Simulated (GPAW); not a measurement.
# Ti L₃ edge of TiSe2 (P-3m1): cell size and cost

How large a supercell does the Ti L₃ edge of TiSe2 (P-3m1) need, and what does it cost? The absorber has 6 Se at 2.55 Å (octahedral, site symmetry -3m).

The runs were made apart and are set side by side; the one with the holes farthest apart serves as the reference. All curves get a further Gaussian of 1.5 eV full width, so that line shapes and meshes matter less.

## (1) Cost and result by level

| run | hole distance (Å) | k mesh | core time | raw zero (eV) | zero less the added terms (eV) | r.m.s. from the reference after the best shift (%) |
| --- | --- | --- | --- | --- | --- | --- |
| GPAW PBE, 9 atoms | 6.0 | 5×6×6 | 18 min | 456.5 | 452.9 | 3 |
| GPAW PBE, 12 atoms | 7.0 | 5×5×5 | 48 min | 456.5 | 452.9 | - |

Times are from shared hosts. The zero: total-energy differences, less 3.6 eV, the free-atom term for the hole's spin and the L₂–L₃ mean; uncertain by a few eV.

```csv
E (eV),"GPAW PBE, 9 atoms","GPAW PBE, 12 atoms"
-2.00,0.04,0.03
-1.25,0.48,0.39
-0.50,2.28,2.04
0.25,4.62,4.47
1.00,4.96,4.94
1.75,4.20,4.13
2.50,3.25,3.27
3.25,1.66,1.70
4.00,0.47,0.47
4.75,0.09,0.09
5.50,0.08,0.08
6.25,0.18,0.18
7.00,0.31,0.31
7.75,0.44,0.44
8.50,0.53,0.53
9.25,0.54,0.54
10.00,0.48,0.48
10.75,0.43,0.43
11.50,0.41,0.41
12.25,0.38,0.38
13.00,0.33,0.33
13.75,0.30,0.30
14.50,0.30,0.30
15.25,0.31,0.32
16.00,0.34,0.34
16.75,0.36,0.36
17.50,0.37,0.36
18.25,0.37,0.36
19.00,0.36,0.36
19.75,0.36,0.36
20.50,0.36,0.36
21.25,0.35,0.35
22.00,0.34,0.34
22.75,0.33,0.33
23.50,0.33,0.33
24.25,0.33,0.33
25.00,0.34,0.34
25.75,0.35,0.35
26.50,0.35,0.35
27.25,0.35,0.35
28.00,0.35,0.35
28.75,0.36,0.36
29.50,0.36,0.36
30.25,0.36,0.36
31.00,0.36,0.36
31.75,0.37,0.37
```

## (2) Reading

The smallest cell differs from the reference by 3 % r.m.s. after a shift of 0.0 eV at 0.37 of its cost, so it already gives the shape. Its highest intensity below 24 eV lies at 0.7 eV against 0.7 eV. Whether the reference itself is converged wasn't tested.

One-electron theory leaves out the 2p–3d multiplets that shape measured L edges of 3d elements, and the L₂ edge isn't added. Lifetime broadening is put in by hand, and intensities beyond about 20 eV depend on it. Meshes are coarse enough for small ripples in TiSe2 (P-3m1). Some cells keep the holes under 6.5 Å apart, so shapes are probably not fully converged. The structures are entries of the Crystallography Open Database, used as given.

Measured cost of this study's runs, whether or not they are used above (GPAW, PBE, TiSe2, cutoff 500 eV), all on 4 MPI ranks of Arm Neoverse V1, shared host:

| run | atoms | k-mesh | spectrum's k-mesh | empty bands | core hole | runs | wall time |
| --- | --- | --- | --- | --- | --- | --- | --- |
| SCF | 3 | 8×8×4 | – | – | – | 2 | 9.3 to 9.6 s each |
| SCF | 12 | 4×4×4 | – | – | – | 1 | 1.8 min |
| core-level spectrum | 12 | 4×4×4 | 5×5×5 | 177 | XCH | 1 | 12 min |
| SCF | 9 | 4×5×5 | – | – | – | 1 | 44 s |
| core-level spectrum | 9 | 4×5×5 | 5×6×6 | 134 | XCH | 1 | 4.4 min |

[Logs are printed without paths, hosts, clocks, repeated set-up lines and the standing remarks that a program may print on its own settings, such as how far it seeks lower states.]

[Hosts, paths, dates, database ids (printed as entryN), source tags and the programs' standing remarks are cut or masked in the printed files.]
